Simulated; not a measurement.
# Si3N4 (P6_3/m): V_N (site 2), q = +1

One charge state (+1) of a vacancy in Si3N4 (P6_3/m), run in a cell of 126 host atoms with 1 N taken out.

Calculated with an electronic-structure code; plane-wave PAW DFT, PBEsol; relaxation and single points of a defect supercell at fixed charge in a uniform background.

### 1. The starting structure

The cell holds 125 atoms: 54 Si and 71 N. Its edges and angles: a = 13.206 Å, b = 13.206 Å, c = 8.731 Å, α = 90.0°, β = 90.0°, γ = 120.0°. It derives from Si3N4 (space group P6_3/m). Nearest the centre at fractional (0.333, 0.333, 0.583): Si52 at 1.73 Å, Si56 at 1.73 Å, Si44 at 1.73 Å, N75 at 2.78 Å, N66 at 2.78 Å, N82 at 2.78 Å, N78 at 2.85 Å, N120 at 2.85 Å. The cell carries charge +1.

Screening for the image-charge correction: ε∞ = (4.29, 4.29, 4.37), ε0 = (8.29, 8.29, 8.25), from a response run on this crystal (DFPT, PBEsol) at that run's own cell.

The cell's shortest repeat is 8.7 Å.

### 2. Relaxing the atoms, PBEsol

Random displacements of about 0.05 Å break the site symmetry at the start, so that the relaxation can reach a distorted minimum if there is one. Forces are taken at one point at (¼, ¼, ¼). The cell holds 1 electron fewer than the neutral one, with a uniform background that keeps it neutral on the whole.

The input, qp1.relax/input.yaml:

```yaml
crystal:
  lattice:
    - [11.43668588, 6.60297367, 0.0]
    - [-11.43668588, 6.60297367, 0.0]
    - [0.0, 0.0, 2.91025578]
  atoms:
    - { symbol: Si, position: [0.01950046, 0.80655545, 0.75] }
    - { symbol: Si, position: [0.3528338, 0.47322211, 0.75] }
    - { symbol: Si, position: [0.68616713, 0.13988878, 0.75] }
    - { symbol: Si, position: [0.21294502, 0.01950046, 0.25] }
    - { symbol: Si, position: [0.54627835, 0.68616713, 0.25] }
    - { symbol: Si, position: [0.87961168, 0.3528338, 0.25] }
    - { symbol: Si, position: [0.13988878, 0.45372165, 0.25] }
    - { symbol: Si, position: [0.47322211, 0.12038832, 0.25] }
    - { symbol: Si, position: [0.80655545, 0.78705498, 0.25] }
    - { symbol: Si, position: [0.19344455, 0.21294502, 0.75] }
    - { symbol: Si, position: [0.52677789, 0.87961168, 0.75] }
    - { symbol: Si, position: [0.86011122, 0.54627835, 0.75] }
    - { symbol: Si, position: [0.12038832, 0.6471662, 0.75] }
    - { symbol: Si, position: [0.45372165, 0.31383287, 0.75] }
    - { symbol: Si, position: [0.78705498, 0.98049954, 0.75] }
    - { symbol: Si, position: [0.31383287, 0.86011122, 0.25] }
    - { symbol: Si, position: [0.6471662, 0.52677789, 0.25] }
    - { symbol: Si, position: [0.98049954, 0.19344455, 0.25] }
    - { symbol: "N", position: [0.0, 0.66666667, 0.75] }
    - { symbol: "N", position: [0.33333333, 0.33333333, 0.75] }
    - { symbol: "N", position: [0.66666667, 0.0, 0.75] }
    - { symbol: "N", position: [0.0, 0.33333333, 0.25] }
    - { symbol: "N", position: [0.33333333, 0.0, 0.25] }
    - { symbol: "N", position: [0.66666667, 0.66666667, 0.25] }
    - { symbol: "N", position: [0.21345843, 0.45653274, 0.75] }
    - { symbol: "N", position: [0.54679176, 0.12319941, 0.75] }
    - { symbol: "N", position: [0.8801251, 0.78986608, 0.75] }
    - { symbol: "N", position: [0.09025902, 0.8801251, 0.25] }
    - { symbol: "N", position: [0.42359235, 0.54679176, 0.25] }
    - { symbol: "N", position: [0.75692569, 0.21345843, 0.25] }
    - { symbol: "N", position: [0.12319941, 0.57640765, 0.25] }
    - { symbol: "N", position: [0.45653274, 0.24307431, 0.25] }
    - { symbol: "N", position: [0.78986608, 0.90974098, 0.25] }
    - { symbol: "N", position: [0.21013392, 0.09025902, 0.75] }
    - { symbol: "N", position: [0.54346726, 0.75692569, 0.75] }
    - { symbol: "N", position: [0.87680059, 0.42359235, 0.75] }
    - { symbol: "N", position: [0.1198749, 0.21013392, 0.25] }
    - { symbol: "N", position: [0.45320824, 0.87680059, 0.25] }
    - { symbol: "N", position: [0.78654157, 0.54346726, 0.25] }
    - { symbol: "N", position: [0.24307431, 0.78654157, 0.75] }
    - { symbol: "N", position: [0.57640765, 0.45320824, 0.75] }
    - { symbol: "N", position: [0.90974098, 0.1198749, 0.75] }
  supercell: [1, 1, 3]
  defects: [{ vacancy: 61 }]
total_charge: 1
basis:
  ecutwfc: 420
  xc_grid: 2
hamiltonian:
  xc: pbesol
  pseudopotentials: { kind: paw, paw: { folder: soft_1 }, xc_functional: pbe }
kpoints:
  mp_grid: { grid: [1, 1, 1], shift: [0.25, 0.25, 0.25] }
scf:
  occupations: { method: fixed }
  max_iter: 100
output:
  forces: true
  charged_corrections: { epsilon: [4.29, 4.29, 4.37], static_epsilon: [8.29, 8.29, 8.25] }
relax:
  f_tol: 0.02
  max_steps: 80
  random_displacement: { amplitude: 0.05, seed: 9978 }
checkpoint:
  write: "../qp1.relax.run"
  compress: false
  write_wavefunctions: true
  write_every: 100000
```

On the command line:

```
$ dft run input.yaml --threads 8 --pin off --max-ram 22609MiB --backend cpu --events-out ev --progress --plain --runs-dir out
```

Numbers of over 12 decimals in the logs are rounded to 6 here.

What it wrote:

```text
[... repeated set-up lines and file paths are left out, and long positions are rounded to six places ...]
Engine: dft, aarch64-unknown-linux-gnu
Pseudopotentials: kind: paw
Pseudopotential: Si, paw, valence charge 4, recommended cutoff 420 eV (normal), soft_1/Si.paw
Pseudopotential: N, paw, valence charge 5, recommended cutoff 420 eV (normal), soft_1/N.paw
Functional definition: PBEsol
  exchange = pbesol_x
  correlation = pbesol_c
Crystal: 125 atoms, lattice volume = 1318.628 Å³
Basis set: ecut = 420 eV, 25805 PW (Γ), exchange–correlation on 180×180×120 points (8 copies of the dense FFT grid, shifted against one another)
Bands: 410, of which v1, the nominal top of the filled ones, is band 285 counted from 1 (284 counted from 0)
Symmetry: 1 space group operations
k-points: 1
Non-local potential: Si, projectors of the file, l = 0: 2, l = 1: 2, l = 2: 1
Non-local potential: N, projectors of the file, l = 0: 2, l = 1: 2, l = 2: 1
PAW form: soft (Blöchl's): semilocal exchange-correlation on the pseudo side does not see the compensation charge
PAW frozen core: Si, regenerated for the run's functional, and the local potential with it (the file was generated under x = pbe(κ = 0.804, μ = 0.219515), c = pbe(β = 0.066725))
PAW frozen core: N, regenerated for the run's functional, and the local potential with it (the file was generated under x = pbe(κ = 0.804, μ = 0.219515), c = pbe(β = 0.066725))
PAW one-centre angular grid: Si, 110 points (default); XC on 64 Gauss nodes
PAW one-centre angular grid: N, 110 points (default); XC on 64 Gauss nodes
Initial density: superposition of atomic densities (chi_scale 0.1, normalization cell, long waves kept (reshape's long-wave potential 0.17 eV rms))
Initial wavefunctions: pseudopotential atomic-orbital guess
Functional: x = pbesol(κ = 0.804, μ = 0.123457), c = pbesol(β = 0.046)
SCF iter   1: F=—  HF=-60683.642229 eV  |F-HF|=—  |Δ(HF+E_count)|=         —  Δρ=1.49e-1  dr2=3.10e2  ethr=3.10e-3  ⟨swp⟩=6.0  Hψ=1628  notcnv=0  defer=123
preconditioner: auto → Resta (q_TF=auto, 2.372 Å⁻¹)  ε∞=3.5  [insulator: Δε(μ)=3.731 eV  Ē_g=15.309 eV  n_scr=282 (ndim 8)  ℏωp=24.4 eV  f_vac=0.009  ε∞_Penn≈3.5]
SCF iter   2: F=—  HF=-60589.705080 eV  |F-HF|=—  |Δ(HF+E_count)|=    9.39e1  Δρ=4.84e-2  dr2=1.75e1  ethr=3.10e-3  ⟨swp⟩=4.0  Hψ=927  notcnv=0  defer=123
SCF iter   3: F=—  HF=-60586.448275 eV  |F-HF|=—  |Δ(HF+E_count)|=    3.26e0  Δρ=2.39e-2  dr2=4.20e0  ethr=3.07e-3  ⟨swp⟩=1.0  Hψ=291  notcnv=0  defer=123
SCF iter   4: F=—  HF=-60585.816320 eV  |F-HF|=—  |Δ(HF+E_count)|=   6.32e-1  Δρ=2.64e-3  dr2=9.69e-2  ethr=7.36e-4  ⟨swp⟩=3.0  Hψ=577  notcnv=0  defer=123
SCF iter   5: F=—  HF=-60585.838553 eV  |F-HF|=—  |Δ(HF+E_count)|=   2.22e-2  Δρ=1.38e-3  dr2=2.88e-2  ethr=1.70e-5  ⟨swp⟩=3.0  Hψ=579  notcnv=0  defer=123
SCF iter   6: F=—  HF=-60585.848516 eV  |F-HF|=—  |Δ(HF+E_count)|=   9.96e-3  Δρ=3.48e-4  dr2=2.15e-3  ethr=5.05e-6  ⟨swp⟩=3.0  Hψ=562  notcnv=0  defer=123
SCF iter   7: F=—  HF=-60585.849929 eV  |F-HF|=—  |Δ(HF+E_count)|=   1.41e-3  Δρ=1.51e-4  dr2=4.01e-4  ethr=3.78e-7  ⟨swp⟩=2.0  Hψ=631  notcnv=0  defer=123
SCF iter   8: F=—  HF=-60585.850351 eV  |F-HF|=—  |Δ(HF+E_count)|=   4.22e-4  Δρ=9.74e-5  dr2=1.32e-4  ethr=7.03e-8  ⟨swp⟩=2.0  Hψ=576  notcnv=0  defer=123
SCF iter   9: F=-60585.850389 eV  HF=-60585.850384 eV  |F-HF|=5.17e-6  |Δ(HF+E_count)|=   3.26e-5  Δρ=1.64e-5  dr2=4.29e-6  ethr=1.75e-9  ⟨swp⟩=3.0  Hψ=1455  notcnv=0
SCF 1 converged in 9 iterations: F = -60585.850389 eV  dr2 = 4.29e-6
  greatest PAW one-centre occupation: 0.795 electrons in one spin orbital (limit 2), on the N atom at site 69 (counted from 0), in its partial waves of l = 0
relax step   1: F+E_penalty+E_count = -60585.85038894 eV  Δ(F+E_penalty+E_count) = +0.000e0 eV  max|allowed force component| = 3.060e0 eV/Å  Δτ_max = 0.0000 Å  (9 SCF iters, dr2 threshold 1.00e-5 eV, accepted)
[... the SCF cycles and remarks between the steps are left out from here to the last step ...]
relax step   2: F+E_penalty+E_count = -60588.93536167 eV  Δ(F+E_penalty+E_count) = -3.085e0 eV  max|allowed force component| = 1.823e0 eV/Å  Δτ_max = 0.0426 Å  (5 SCF iters, dr2 threshold 1.00e-4 eV, accepted)
relax step   3: F+E_penalty+E_count = -60590.74803580 eV  Δ(F+E_penalty+E_count) = -1.813e0 eV  max|allowed force component| = 9.421e-2 eV/Å  Δτ_max = 0.0618 Å  (5 SCF iters, dr2 threshold 1.00e-4 eV, accepted)
relax step   4: F+E_penalty+E_count = -60590.75237284 eV  Δ(F+E_penalty+E_count) = -4.337e-3 eV  max|allowed force component| = 2.929e-2 eV/Å  Δτ_max = 0.0079 Å  (6 SCF iters, dr2 threshold 5.55e-7 eV, accepted)
SCF iter   1: F=—  HF=-60590.754689 eV  |F-HF|=—  |Δ(HF+E_count)|=         —  Δρ=3.71e-4  dr2=1.57e-3  ethr=3.94e-6  ⟨swp⟩=5.0  Hψ=862  notcnv=0  defer=123
SCF iter   2: F=—  HF=-60590.754290 eV  |F-HF|=—  |Δ(HF+E_count)|=   3.99e-4  Δρ=1.98e-4  dr2=3.98e-4  ethr=2.76e-7  ⟨swp⟩=2.0  Hψ=598  notcnv=0  defer=123
SCF iter   3: F=—  HF=-60590.754189 eV  |F-HF|=—  |Δ(HF+E_count)|=   1.01e-4  Δρ=4.41e-5  dr2=2.17e-5  ethr=6.97e-8  ⟨swp⟩=2.0  Hψ=527  notcnv=0  defer=120
SCF iter   4: F=—  HF=-60590.753375 eV  |F-HF|=—  |Δ(HF+E_count)|=   8.14e-4  Δρ=1.45e-5  dr2=2.26e-6  ethr=3.81e-9  ⟨swp⟩=2.0  Hψ=576  notcnv=0  defer=119
SCF iter   5: F=—  HF=-60590.753375 eV  |F-HF|=—  |Δ(HF+E_count)|=   2.11e-7  Δρ=3.63e-6  dr2=2.16e-7  ethr=3.97e-10  ⟨swp⟩=2.0  Hψ=545  notcnv=0  defer=119
SCF iter   6: F=-60590.753375 eV  HF=-60590.753375 eV  |F-HF|=1.22e-8  |Δ(HF+E_count)|=   1.04e-7  Δρ=1.46e-6  dr2=3.42e-8  ethr=1.75e-11  ⟨swp⟩=4.0  Hψ=1198  notcnv=0
SCF 5 converged in 6 iterations: F = -60590.753375 eV  dr2 = 3.42e-8
relax step   5: F+E_penalty+E_count = -60590.75337541 eV  Δ(F+E_penalty+E_count) = -1.003e-3 eV  max|allowed force component| = 1.738e-2 eV/Å  Δτ_max = 0.0093 Å  (6 SCF iters, accepted)
NSCF: frozen V_eff on 1 k-points
the band table was solved once a step of the walk had ended and its energy, with any forces and stress, was formed, with the checks that follow a solve (2122 applications of the Hamiltonian). They found nothing against the state; [...]
SCF converged after 6 iterations
Free energy (F): -60590.753375 eV
Harris-Foulkes:  -60590.753375 eV  (|F-HF|=1.22e-8)
Internal energy: -60590.753375 eV  (E = F + TS)
E sigma→0 (E₀):  -60590.753375 eV
Fermi energy:    7.849019 eV
--- Per-component energies (eV) ---
  E_band       = 444.013418
  E_kinetic    = 11789.189767
  E_local      = -18179.827394  (includes V_loc(G=0)·N_el)
  E_nonlocal   = 3632.015179
  E_hartree    = 6406.931775
  E_xc         = -7299.434849
  E_vxc        = -8036.473786  (∫ρ·V_xc dr)
  E_paw        = -35668.979133  (= ΣΔE_a)
  E_vpaw       = -1574.819677  (= ΣTr[D̂ρ^β])
  E_aug_tail   = 0.063623  (compensation charges beyond the density's cutoff)
  E_ewald      = -21274.411637
  E_core_change = 3.699294  (= ΣΔE_core)
  E_smearing   = -0.000000  (= −TS)
  E_closure    = 0.000000  (closes the sum)
  E_deformation_potential = 16.194943  (in the stress; not in F)
  Σ components = -60590.753375   (vs F -60590.753375, Δ=0.00e0)
--- Forces (eV/Å), atoms counted from 1 ---
  atom   1  Si    -0.00051925     0.00048724     0.00059094
  atom   2  Si    -0.00097737     0.00277960     0.00111802
  [... 41 atoms left out ...]
  atom  44  Si     0.01111800    -0.00703985    -0.00118824
  [... 7 atoms left out ...]
  atom  52  Si     0.00355171     0.01261055     0.00019576
  [... 3 atoms left out ...]
  atom  56  Si    -0.01738413    -0.00473805     0.00167148
  [... 9 atoms left out ...]
  atom  66  N      0.00138101     0.00144513     0.00075965
  [... 3 atoms left out ...]
  atom  70  N      0.00031616    -0.00149020    -0.00306213
  [... 4 atoms left out ...]
  atom  75  N      0.00138067    -0.00071116     0.00028180
  [... 2 atoms left out ...]
  atom  78  N     -0.00038179    -0.00187535     0.00085412
  [... 3 atoms left out ...]
  atom  82  N     -0.00096134     0.00468020    -0.00066445
  [... 29 atoms left out ...]
  atom 112  N     -0.00199264    -0.00194114     0.00247054
  [... 7 atoms left out ...]
  atom 120  N     -0.00057803    -0.00152803    -0.00031532
  [... 5 atoms left out ...]
  max |Σ_I F_I| component: 5.41e-5 eV/Å
--- Charged-cell corrections in eV (Makov–Payne, q = +1.000 e, ε = [8.290, 8.290, 8.250]) ---
  F (periodic)     = -60590.753375  (uncorrected; the corrections below are reported, never added to it)
  E_corr1          = +0.218289  (monopole, q²α_M/2ε̄L, of the cell on which ε is isotropic)
  F Makov-Payne    = -60590.535086  (F + E_corr1; no measured alignment; for a localised charge, not one spread in a band: unchecked)
  no potential alignment in this run, which stands beside a crystal: run the host's input off dft write-host-input, and read the two finished runs by dft place-levels (neither reads a slab, a wire or a sheet, whose cell leaves a vacuum)
--- Band table (eV) ---
  k-point 0: bands = ["-9.8693", "-9.7093", "-9.6703", "-9.2397", [... 402 left out ...] "17.0414", "17.0687", "17.1024", "17.1109"]
--- Relaxed structure (5 steps of the walk, 5 accepted, 0 SCFs on fresh bases) ---
  F+E_penalty+E_count = -60590.75337541 eV   max|allowed force component| = 1.738e-2 eV/Å
  atoms:
    - { symbol: Si, position: [0.019501, 0.806705, 0.250311] }
    - { symbol: Si, position: [0.352289, 0.473112, 0.249648] }
    [... 41 atoms left out ...]
    - { symbol: Si, position: [0.353393, 0.472698, 0.583428] }
    [... 7 atoms left out ...]
    - { symbol: Si, position: [0.194468, 0.214212, 0.583413] }
    [... 3 atoms left out ...]
    - { symbol: Si, position: [0.452905, 0.313652, 0.583411] }
    [... 9 atoms left out ...]
    - { symbol: N, position: [0.214265, 0.454226, 0.583423] }
    [... 3 atoms left out ...]
    - { symbol: N, position: [0.423982, 0.543997, 0.417418] }
    [... 4 atoms left out ...]
    - { symbol: N, position: [0.212804, 0.093459, 0.583403] }
    [... 2 atoms left out ...]
    - { symbol: N, position: [0.123110, 0.213458, 0.417413] }
    [... 3 atoms left out ...]
    - { symbol: N, position: [0.573554, 0.452777, 0.583434] }
    [... 29 atoms left out ...]
    - { symbol: N, position: [0.423970, 0.544002, 0.749441] }
    [... 7 atoms left out ...]
    - { symbol: N, position: [0.123108, 0.213453, 0.749413] }
    [... 5 atoms left out ...]
```

It took 84 s on 8 threads of Arm Neoverse V2, shared host; peak memory 3.1 GiB.

Step by step:

| step | energy less that of the first step (eV) | largest force component (eV/Å) |
| --- | --- | --- |
| 1 | 0.0000 | 3.0604 |
| 2 | -3.0850 | 1.8225 |
| 3 | -4.8976 | 0.0942 |
| 4 | -4.9020 | 0.0293 |
| 5 | -4.9030 | 0.0174 |

The atoms that moved most (Å, from the sites as typed, ahead of the random displacement, the mean shift of all atoms taken out):

| atom | dx | dy | dz | length |
| --- | --- | --- | --- | --- |
| N20 | 0.000 | 0.000 | 0.050 | 0.050 |
| N103 | 0.000 | 0.000 | -0.050 | 0.050 |
| N78 | -0.002 | 0.041 | 0.006 | 0.041 |
| N120 | -0.002 | 0.041 | -0.006 | 0.041 |
| N73 | -0.034 | -0.022 | 0.006 | 0.041 |
| N70 | 0.036 | -0.018 | 0.006 | 0.041 |
| N112 | 0.036 | -0.018 | -0.006 | 0.040 |
| N115 | -0.034 | -0.021 | -0.006 | 0.040 |

The largest force component ends at 0.0174 eV/Å, within the tolerance of 0.02 eV/Å. The energy fell by 4.90 eV, counted from the randomly displaced start.

Neighbours of the ideal centre at the end:

| atom | distance (Å) |
| --- | --- |
| Si52 | 1.718 |
| Si44 | 1.723 |
| Si56 | 1.724 |
| N75 | 2.743 |
| N66 | 2.744 |
| N82 | 2.747 |
| N78 | 2.814 |
| N120 | 2.814 |
| N73 | 2.817 |
| N70 | 2.818 |
| N115 | 2.818 |
| N112 | 2.819 |
| N20 | 2.859 |
| N103 | 2.861 |

(Continued in part 2 of 2.)

[Logs are printed without paths, hosts, clocks, repeated set-up lines and the standing remarks that a program may print on its own settings, such as how far it seeks lower states.]

[Hosts, paths, dates, database ids (printed as entryN), source tags and the programs' standing remarks are cut or masked in the printed files.]

[A defect's name tells the site on which it was built; relaxed atoms can leave that site.]

[For some hosts the program warned that the k-mesh of the response run may be too coarse for force constants and the static dielectric constant; such warnings are not shown here.]
